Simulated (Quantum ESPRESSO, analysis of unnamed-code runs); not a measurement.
Records of electronic-structure calculations. Some values are withheld and marked by numbers in brackets.

### AlN (P6_3mc):C_N (−1), modes by finite differences (Quantum ESPRESSO)

The cell holds 72 atoms: 36 Al, 35 N and 1 C. Its edges and angles: a = 9.277 Å, b = 9.277 Å, c = 9.906 Å, α = 90.0°, β = 90.0°, γ = 120.0°. It derives from AlN. Nearest the centre at fractional (0.556, 0.444, 0.440): C35 at 0.03 Å, Al33 at 1.87 Å, Al58 at 1.88 Å, Al26 at 1.88 Å, Al34 at 1.89 Å, Al37 at 2.98 Å, N60 at 3.09 Å, N28 at 3.09 Å. The cell carries charge −1.

| Item | Value |
| --- | --- |
| method | Quantum ESPRESSO plane-wave DFT, LDA, GBRV 1.5 LDA potentials; relaxation of all atoms of a defect supercell at fixed charge in a uniform background (and 2 further levels or steps) |
| program | Quantum ESPRESSO 7.5 and analysis of the unnamed code runs 0.2.0 |
| settings of one run | cutoff 612.256 eV, 152 bands, valence Al: 3.0, N: 5.0, C: 4.0 e, potential kinds Al: us, N: us, C: us, LDA form PZ81 |
| cost | 31 runs, 22 min in all on 4 MPI ranks of Intel Xeon Platinum 8259CL at 2.50GHz (Skylake/Cascade Lake), shared host (the runs of this entry) |
| notes | The cell carries charge −1 in a uniform background. The program’s warnings: negative rho. Limits: harmonic modes at zero temperature, one cell at the zone centre, and LDA’s own bond lengths, which move frequencies by a few per cent; hydrogen in a bridge or a short hydrogen bond is strongly anharmonic, and modes on the outer displaced atoms depend on the cut. |
| atoms displaced | 5 |
| highest modes | [1] |
| highest mode lies on | [2] |

Fill in the bracketed values.

[1] highest modes (Al36CN35 (C_N)): 859 (2 modes), 781, 560, 472 (2 modes) cm⁻¹. The highest mode lies at 859 cm⁻¹, with a share of 0.80 on C35.
[2] highest mode lies on (Al36CN35 (C_N)): C35, share 0.80. The highest mode lies at 859 cm⁻¹, with a share of 0.80 on C35.

[Hosts, paths, dates, database ids (printed as entryN), source tags and the programs' standing remarks are cut or masked in the printed files.]
